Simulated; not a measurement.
# Sn_Si (+1) in a 54-atom cell of SiC (F-43m), part 2 of 2

Aim: the structure, spin and electronic states of Sn_Si in SiC (F-43m) with charge +1. The model is a cell of 54 host atoms with 1 Si taken out and 1 Sn put in.

Plane-wave PAW DFT, r2SCAN; relaxation and single points of a defect supercell at fixed charge in a uniform background.

So far: Starting point; Relaxing the atoms, r2SCAN.

### Step 3. Levels and charges at this geometry

Level of this step: plane-wave PAW DFT, r2SCAN; single point of a charged defect supercell on the structure relaxed with r2SCAN; PAW set soft_1.

This run also reports how far each state near the gap is spread, and the spin density at the nuclei.

The input, qp1_M1.point/input.yaml:

```yaml
crystal:
  checkpoint: "../qp1_M1.relax.run"
  host: checkpoint
total_charge: 1
basis:
  ecutwfc: 500
  xc_grid: 2
hamiltonian:
  xc: r2scan
  pseudopotentials: { kind: paw, paw: { folder: soft_1 } }
kpoints:
  mp_grid: { grid: [2, 2, 2], shift: [0.5, 0.5, 0.5] }
magnetization:
  spin_polarized: true
  initial_magnetization: 1
  spin_locking: { lock_magnetization: hard }
scf:
  occupations: { method: fixed }
  max_iter: 80
output:
  forces: true
  eigenvalues: true
  charged_corrections:
    epsilon: 7.06
    static_epsilon: 10.43
    defect_position: [0.333333, 0.666667, 0.666667]
  eigenstates: { localisation: true }
  populations: true
  efg: {}
  band_densities: [{ bands: [v1, v1] }, { bands: [c1, c1] }]
  write_density: true
  write_potential: true
  volumetric_format: npy
checkpoint:
  read: "../qp1_M1.relax.run"
  write: "../qp1_M1.point.run"
  compress: false
  write_wavefunctions: false
  write_every: 100000
```

The run is started by

```sh
$ dft run input.yaml --threads 4 --pin off --max-ram 7536MiB --backend cpu --events-out ev --progress --plain --runs-dir out
```

Numbers of over 12 decimals in the logs are rounded to 6 here.

The program printed:

```text
[...]
crystal.checkpoint: the structure is that of <dir>, a `relax` run, at its step 8: its result, under r2scan at a charge of 1 e; 54 atoms read, 0 with a starting moment; crystal.structure_sha256 for this input is
Sn: output.efg is read without spin–orbit coupling, which moves field gradients at and beside such atoms by some per cent and up to a factor of two; PAW files take it under magnetization.noncollinear and magnetization.spin_orbit
[...]
Crystal: 54 atoms, lattice volume = 558.142 Å³
Basis set: ecut = 500 eV, 14163 PW (Γ), exchange–correlation on 144×144×144 points (8 copies of the dense FFT grid, shifted against one another)
Bands: 167, of which v1, the nominal top of the filled ones, is band 113 counted from 1 (112 counted from 0)
Symmetry: 1 space group operations
[...]
k-points: 4 of 8 (time reversal used)
[...]
Stability of the state it starts from, as read at its close in the collinear treatment: not read, because the mixer in use, unlike msr1, does not test its closes by its own steps (another_mixer); its run was given moments
Starting moments: Σ|m| = 1 μB on 54 of 54 sites; this step starts from the density that it was given
[...]
SCF iter   1: F=—  HF=-29471.900170 eV  |F-HF|=—  |Δ(HF+E_count)|=         —  Δρ=1.81e-7 (↑1.72e-7 ↓1.81e-7)  dr2=5.18e-10  dr2_τ=1.99e-12  dr2_m=2.27e-12  M=1.000 μB ∫|m|=1.149 μB  β_m=1.20  ethr=1.00e-12  ⟨swp⟩=3.0  Hψ=3150  notcnv=0
[...]
SCF iter   2: F=-29471.900170 eV  HF=-29471.900170 eV  |F-HF|=5.46e-11  |Δ(HF+E_count)|=  5.82e-11  Δρ=1.44e-7 (↑1.33e-7 ↓1.44e-7)  dr2=2.99e-10  dr2_τ=9.80e-13  dr2_m=1.41e-12  M=1.000 μB ∫|m|=1.149 μB  ethr=1.00e-12  ⟨swp⟩=6.0  Hψ=5066  notcnv=0
SCF 1 converged in 2 iterations: F = -29471.900170 eV  dr2 = 2.99e-10
[...]
this state was not tested for a lower state beside it, because the mixer in use, unlike msr1, does not test its closes by its own steps (another_mixer; see scf.mixing.algorithm and scf.lower_state_search)
SCF converged after 2 iterations
Magnetization: 1.0000 μB (113.0000 up, 112.0000 down)
Absolute magnetization: 1.1530 μB (∫|ρ↑−ρ↓|, with the PAW one-centre terms)
[...]
Per-site moments (μB) at R_I (Å): [(0.00052425, 0.776886), (0.017533, 0.776886), (0.00042008, 0.777404), [... 51 left out ...]
Free energy (F): -29471.900170 eV
[...]
Internal energy: -29471.900170 eV  (E = F + TS)
E sigma→0 (E₀):  -29471.900170 eV
Fermi energy:    9.706319 (↑ 9.612625, ↓ 9.706319) eV
[...]
--- Forces (eV/Å), atoms counted from 1 ---
  atom   1  Si    -0.00006927     0.00005012    -0.00001174
  atom   2  C     -0.00001039    -0.00010235    -0.00010110
  [... 2 atoms left out ...]
  atom   5  Si    -0.00009938     0.00010999    -0.00001809
  [... 7 atoms left out ...]
  atom  13  Si    -0.00018051     0.00035771     0.00002080
  [... 3 atoms left out ...]
  atom  17  Si    -0.00019069     0.00012388    -0.00009535
  atom  18  C      0.00023875    -0.00025787    -0.00022080
  [... 6 atoms left out ...]
  atom  25  Si    -0.00043865     0.00014939    -0.00015098
  [... 3 atoms left out ...]
  atom  29  Si    -0.00015797     0.00018945    -0.00001606
  atom  30  C      0.00041665    -0.00035234     0.00004998
  [... 3 atoms left out ...]
  atom  34  C      0.00026651    -0.00025026    -0.00009047
  atom  35  Sn    -0.00026640     0.00031285     0.00000450
  atom  36  C      0.00017840    -0.00014802    -0.00006913
  [... 18 atoms left out ...]
  max |Σ_I F_I| component: 4.13e-3 eV/Å
--- PAW observables at the nuclei: V_zz in 10²¹ V/m², potentials from the cell's mean, atoms counted from 1 ---
  [... 8 lines on atoms farther from the defect left out ...]
  atom   5  Si V_zz =    -0.705771   η = 0.3354   by run symmetry: allowed
            electrostatic potential = -1362.019811 V   contact ρ = 12850.671096 e/Å³   contact ρ_s (e/Å³): all electrons -0.083989, valence -0.080049
  [... 14 lines on atoms farther from the defect left out ...]
  atom  13  Si V_zz =    -0.751889   η = 0.2032   by run symmetry: allowed
[...]
atom  17  Si V_zz =    +0.690852   η = 0.7576   by run symmetry: allowed
[...]
atom  18  C  V_zz =    +1.012367   η = 0.4049   by run symmetry: allowed
[...]
atom  25  Si V_zz =    -0.758244   η = 0.3917   by run symmetry: allowed
[...]
atom  29  Si V_zz =    +0.656298   η = 0.8549   by run symmetry: allowed
[...]
atom  30  C  V_zz =    +1.134045   η = 0.3068   by run symmetry: allowed
[...]
atom  34  C  V_zz =    +1.393135   η = 0.1531   by run symmetry: allowed
[...]
atom  35  Sn V_zz =    -4.328896   η = 0.7924   by run symmetry: allowed
[...]
atom  36  C  V_zz =    +0.502052   η = 0.3783   by run symmetry: allowed
[...]
--- Charged-cell corrections in eV (Makov–Payne, q = +1.000 e, ε = 7.060 of the electrons, 10.430 with the ions) ---
[...]
E_corr1          = +0.357746  (monopole, q²α_M/2εL)
  F Makov-Payne    = n/a  (the rows are of the electrons' constant alone; dft place-levels tells what screens the charge)
[...]
--- Band table (eV; the first three rows and the last of 8) ---
[...]
[... further k-points left out ...]
--- Löwdin populations: 54 sites ---
  site symbol       q [e]    m [muB]
     0     Si      2.9361    -0.0030
     1      C      4.9524     0.0279
  [... 2 atoms left out ...]
     4     Si      2.9302    -0.0050
  [... 7 atoms left out ...]
    12     Si      2.9313    -0.0051
  [... 3 atoms left out ...]
    16     Si      2.9296    -0.0058
    17      C      4.9865     0.0783
  [... 6 atoms left out ...]
    24     Si      2.9319    -0.0055
  [... 3 atoms left out ...]
    28     Si      2.9298    -0.0061
    29      C      4.9837     0.0850
  [... 3 atoms left out ...]
    33      C      4.9768     0.1016
    34     Sn     12.7339     0.0130
    35      C      5.0006     0.0429
  [... 18 atoms left out ...]
  spilling = 0.009471 (of n_electrons = 225.000000)
--- Band densities, each state counted as filled ---
  window                                       electrons  max residual (eV)  cut levels
  bands: [v1, v1]                    1.000000 + 1.000000             6.1e-6           0
  bands: [c1, c1]                    1.000000 + 1.000000             6.5e-6           0
```

Elapsed: 56 s, on 4 threads of Arm Neoverse V1, shared host; peak memory 2.8 GiB.

From eigenstates.tsv, first k-point; energies on the run's zero. The participation number counts the atoms that a state is spread over, of 54; bands count from 0.

```csv
spin,band,energy (eV),occupation,participation,largest share on,share
down,106,8.940,1.00,33.2,C28,0.07
down,107,8.954,1.00,32.9,C12,0.07
down,108,9.027,1.00,23.4,C36,0.13
down,109,9.222,1.00,28.9,C18,0.09
down,110,9.246,1.00,29.2,C34,0.09
down,111,9.706,1.00,28.4,C18,0.09
down,112,9.744,0.00,26.8,C34,0.10
down,113,12.546,0.00,50.1,Si9,0.03
down,114,12.599,0.00,49.9,Si9,0.03
down,115,12.600,0.00,49.9,Si9,0.03
down,116,13.317,0.00,50.4,Si33,0.03
up,107,8.882,1.00,32.5,C28,0.07
up,108,8.995,1.00,24.5,C36,0.12
up,109,9.127,1.00,28.3,C34,0.10
up,110,9.137,1.00,28.2,C18,0.09
up,111,9.603,1.00,34.1,C34,0.07
up,112,9.613,1.00,33.0,C18,0.07
up,113,12.538,0.00,50.1,Si9,0.03
up,114,12.591,0.00,49.9,Si9,0.03
up,115,12.593,0.00,49.9,Si9,0.03
up,116,13.309,0.00,50.3,Si17,0.03
up,117,13.350,0.00,51.0,Si31,0.03
```

Valence electrons by atom (Löwdin), nearest atoms first, with the excess over far atoms of the same element, which can also hold differences between inequivalent host sites (the log counts sites from 0):

```csv
atom,distance from the centre (Å),electrons,excess
Sn35,0.01,12.734,-
C36,2.07,5.001,0.047
C18,2.07,4.986,0.032
C30,2.08,4.984,0.030
C34,2.09,4.977,0.023
Si13,3.11,2.931,-0.002
Si25,3.11,2.932,-0.001
Si17,3.11,2.930,-0.004
```

The largest moments in the atoms' spheres: C34 0.06, C30 0.05, C18 0.05, C20 0.05, C50 0.04, C42 0.04 μB.

Contact couplings A = (2/3) μ0 ge μB gN μN ρs / (2S h), for each element's most abundant magnetic isotope:

```csv
atom,isotope,distance from the centre (Å),contact spin density (e/Å³),A (MHz)
Sn35,119Sn,0.01,-0.898,223.2
Si21,29Si,3.12,-0.105,13.9
C34,13C,2.09,0.0830,13.8
Si51,29Si,3.12,-0.102,13.5
Si37,29Si,5.33,-0.0975,12.8
Si25,29Si,3.11,-0.0970,12.8
Si33,29Si,3.11,-0.0937,12.3
Si13,29Si,3.11,-0.0907,11.9
Si19,29Si,5.33,-0.0894,11.8
Si47,29Si,3.11,-0.0873,11.5
```

Spin density in the ac plane at fractional y = 0.667, through the centre, with atoms of Si and Sn within 0.45 Å of it.

Ten even steps from '0' (-0.17 × 1e-2 e/Å³) to '9' (2.24 × 1e-2 e/Å³), each cell a mean:
```
00000000000000000000001000
22000000012100000111000001
44200000023310000122100002
45421100014531000134310001
24542211002442100124431001
01355322100133210011343100
00134312210012210000123210
00012201321001110000012210
00001100232100000000000000
11000000011110000111000000
12210000123321000122100000
13321000247741000123210000
12321000138962000013321000
00122100013652100001221100
00012210000123210000122110
00001110000012210000011110
00000000000001100000000000
11000000121000000122000000
12110000134210000255200000
13321000135521001257410000
12331100014642000136521000
01222100001243100012343200
00012210000123210000144310
00001110000011110000022210
```
Columns run along a (9.2 Å), rows up along c (9.2 Å). Atoms in or near the plane, at fractional coordinates: Si at (0.00, 0.00), Si at (0.00, 0.33), Si at (0.00, 0.67), Si at (0.33, 0.00), Si at (0.33, 0.33), Sn at (0.33, 0.67), Si at (0.67, 0.00), Si at (0.67, 0.33), Si at (0.67, 0.67).

Electrostatic potential energy in the ac plane at fractional y = 0.667, through the centre, with atoms of Si and Sn within 0.45 Å of it. With pseudopotentials it is smooth inside the atoms' cores, unlike the true potential.

Ten even steps from '0' (-24 eV) to '9' (11 eV), each cell a mean:
```
30279972130389960220599840
10379997300489996201699985
76789999876799999866899999
98899999998899999988899999
97689876788678988986589888
67778721247778742477568633
04788615743788710116788400
50589726993489821621799604
30279952796279961220599831
10379985232269996201589984
76789999743579999866799998
98889999988899999988899999
98668988898789988986589888
57657863478678853577568633
03778830015778710026788500
61489840531689821622799603
41179971240489961330599840
10279996200489996100589984
76789999865789999766799999
98889999998899999988899999
98668988897579988986689888
57657852367558742477568622
03778830105778710026788400
60489840650699821622899604
```
Columns run along a (9.2 Å; values clipped at the 3rd and 97th percentile), rows up along c (9.2 Å). Atoms in or near the plane, at fractional coordinates: Si at (0.00, 0.00), Si at (0.00, 0.33), Si at (0.00, 0.67), Si at (0.33, 0.00), Si at (0.33, 0.33), Sn at (0.33, 0.67), Si at (0.67, 0.00), Si at (0.67, 0.33), Si at (0.67, 0.67).

Valence density in the ac plane at fractional y = 0.667, through the centre, with atoms of Si and Sn within 0.45 Å of it. It is the smooth field of the valence electrons, not physical close to the nuclei.

Ten steps, logarithmic in the rise over the least value, from '0' (0 e/Å³) to '9' (11 e/Å³), each cell a mean:
```
11221122111221121112211221
33210001223210012232210012
33321000233321001233310002
34432101134432101234421002
34443222233443211234443212
34443346543444332234444322
23433368875333332234444321
12322358997422331013333321
11221136998521121112221221
23210013677521012232210012
33321001244321001233310002
34432100123321001234431001
34443211233433211234443212
34444332234444322234444322
23444432134444431234444321
02333332013333331013333321
11221122111222222112221221
22221001222211012222210012
33321001233320001233310001
34432101234432001234431001
34443211234443211234443212
34444332234444322234444322
23444432124444431234444321
02333332012333331013333321
```
Columns run along a (9.2 Å), rows up along c (9.2 Å). Atoms in or near the plane, at fractional coordinates: Si at (0.00, 0.00), Si at (0.00, 0.33), Si at (0.00, 0.67), Si at (0.33, 0.00), Si at (0.33, 0.33), Sn at (0.33, 0.67), Si at (0.67, 0.00), Si at (0.67, 0.33), Si at (0.67, 0.67).

From the caveats of place-levels on the r2SCAN run of this state at a 2×2×2 shifted mesh, each cut to its opening words:

- charge +1 (1 μB): it parts from the run at its places by a charge that spreads by about 2.4 Å along one vector (1.3 Å or more is wide), by its potential at epsilon 7.06, taken [...]
- charge +1 (1 μB): a band-filling correction moves a carrier to the host's band edge, which changes its energy by -0.217 eV
- charge +1 (1 μB): its alignment with the host at atomic sites is doubtful: the mean over the far sites moves by +0.0967 eV from their farther parts to their nearer, more than [...]
- charge +1 (1 μB): filled levels lie above empty ones at the fixed electron count
- charge +1 (1 μB): flagged: stability check not made

### Step 4. Summary of results

| Property | Result |
| --- | --- |
| charge | +1 |
| total moment | 1.00 μB, locked in the input |
| energy gained in the first finished relaxation of this state as set up | 3.35 eV, from the randomly displaced start |
| largest displacement from the ideal sites | 0.20 Å |
| neighbours of Sn35 | C 2.06, C 2.08, C 2.08, C 2.08, Si 3.11, Si 3.11, Si 3.11, Si 3.11, Si 3.11, Si 3.11, Si 3.11, Si 3.11, Si 3.11, Si 3.11 Å |
| move of Sn35 off its site | 0.00 Å |
| states at the filling edge | highest filled above lowest empty |
| largest moment in an atom's sphere | 0.06 μB on C34 |

At charge +1 the cell relaxes by 3.35 eV from its start (a figure that depends in part on that start) in its first finished relaxation; after the last one (r2SCAN) atoms stand up to 0.20 Å from the ideal sites. place-levels (r2SCAN) holds charge +1 at 1 μB, and puts (+1/0) at -0.03 eV (with band filling) above the valence top, with a gap of 1.71 eV. The energy fell by 3.350 eV from the randomly displaced start; against the sites as typed, C34 ends farthest off, by 0.20 Å, once the mean shift is taken out. Against a neutral run at the same places, place-levels reads the difference in charge as wide (2.43 Å where it is widest against the cell, wide from 1.31 Å); the carrier so read can be that of either run. Under r2SCAN at a 2×2×2 shifted mesh, the highest filled level lies above the lowest empty one, over k-points or spin channels, which fixed occupations don't describe. Under r2SCAN at a 2×2×2 shifted mesh, the place-levels run that reads this state adds a band-filling term of -0.22 eV, which it does where it finds carriers beyond a band edge of the host. Under r2SCAN the spin or a carrier reads as spread out; as far as it is, those hyperfine couplings shrink as the cell grows and aren't those of a centre alone. Limits: r2SCAN makes the gap too small and tends to spread out bound carriers; spin–orbit coupling, which can matter with heavy atoms, is left out.

[Logs are printed without paths, hosts, clocks, repeated set-up lines and the standing remarks that a program may print on its own settings, such as how far it seeks lower states.]

[Hosts, paths, dates, database ids (printed as entryN), source tags and the programs' standing remarks are cut or masked in the printed files.]

[A defect's name tells the site on which it was built; relaxed atoms can leave that site.]

[For some hosts the program warned that the k-mesh of the response run may be too coarse for force constants and the static dielectric constant; such warnings are not shown here.]
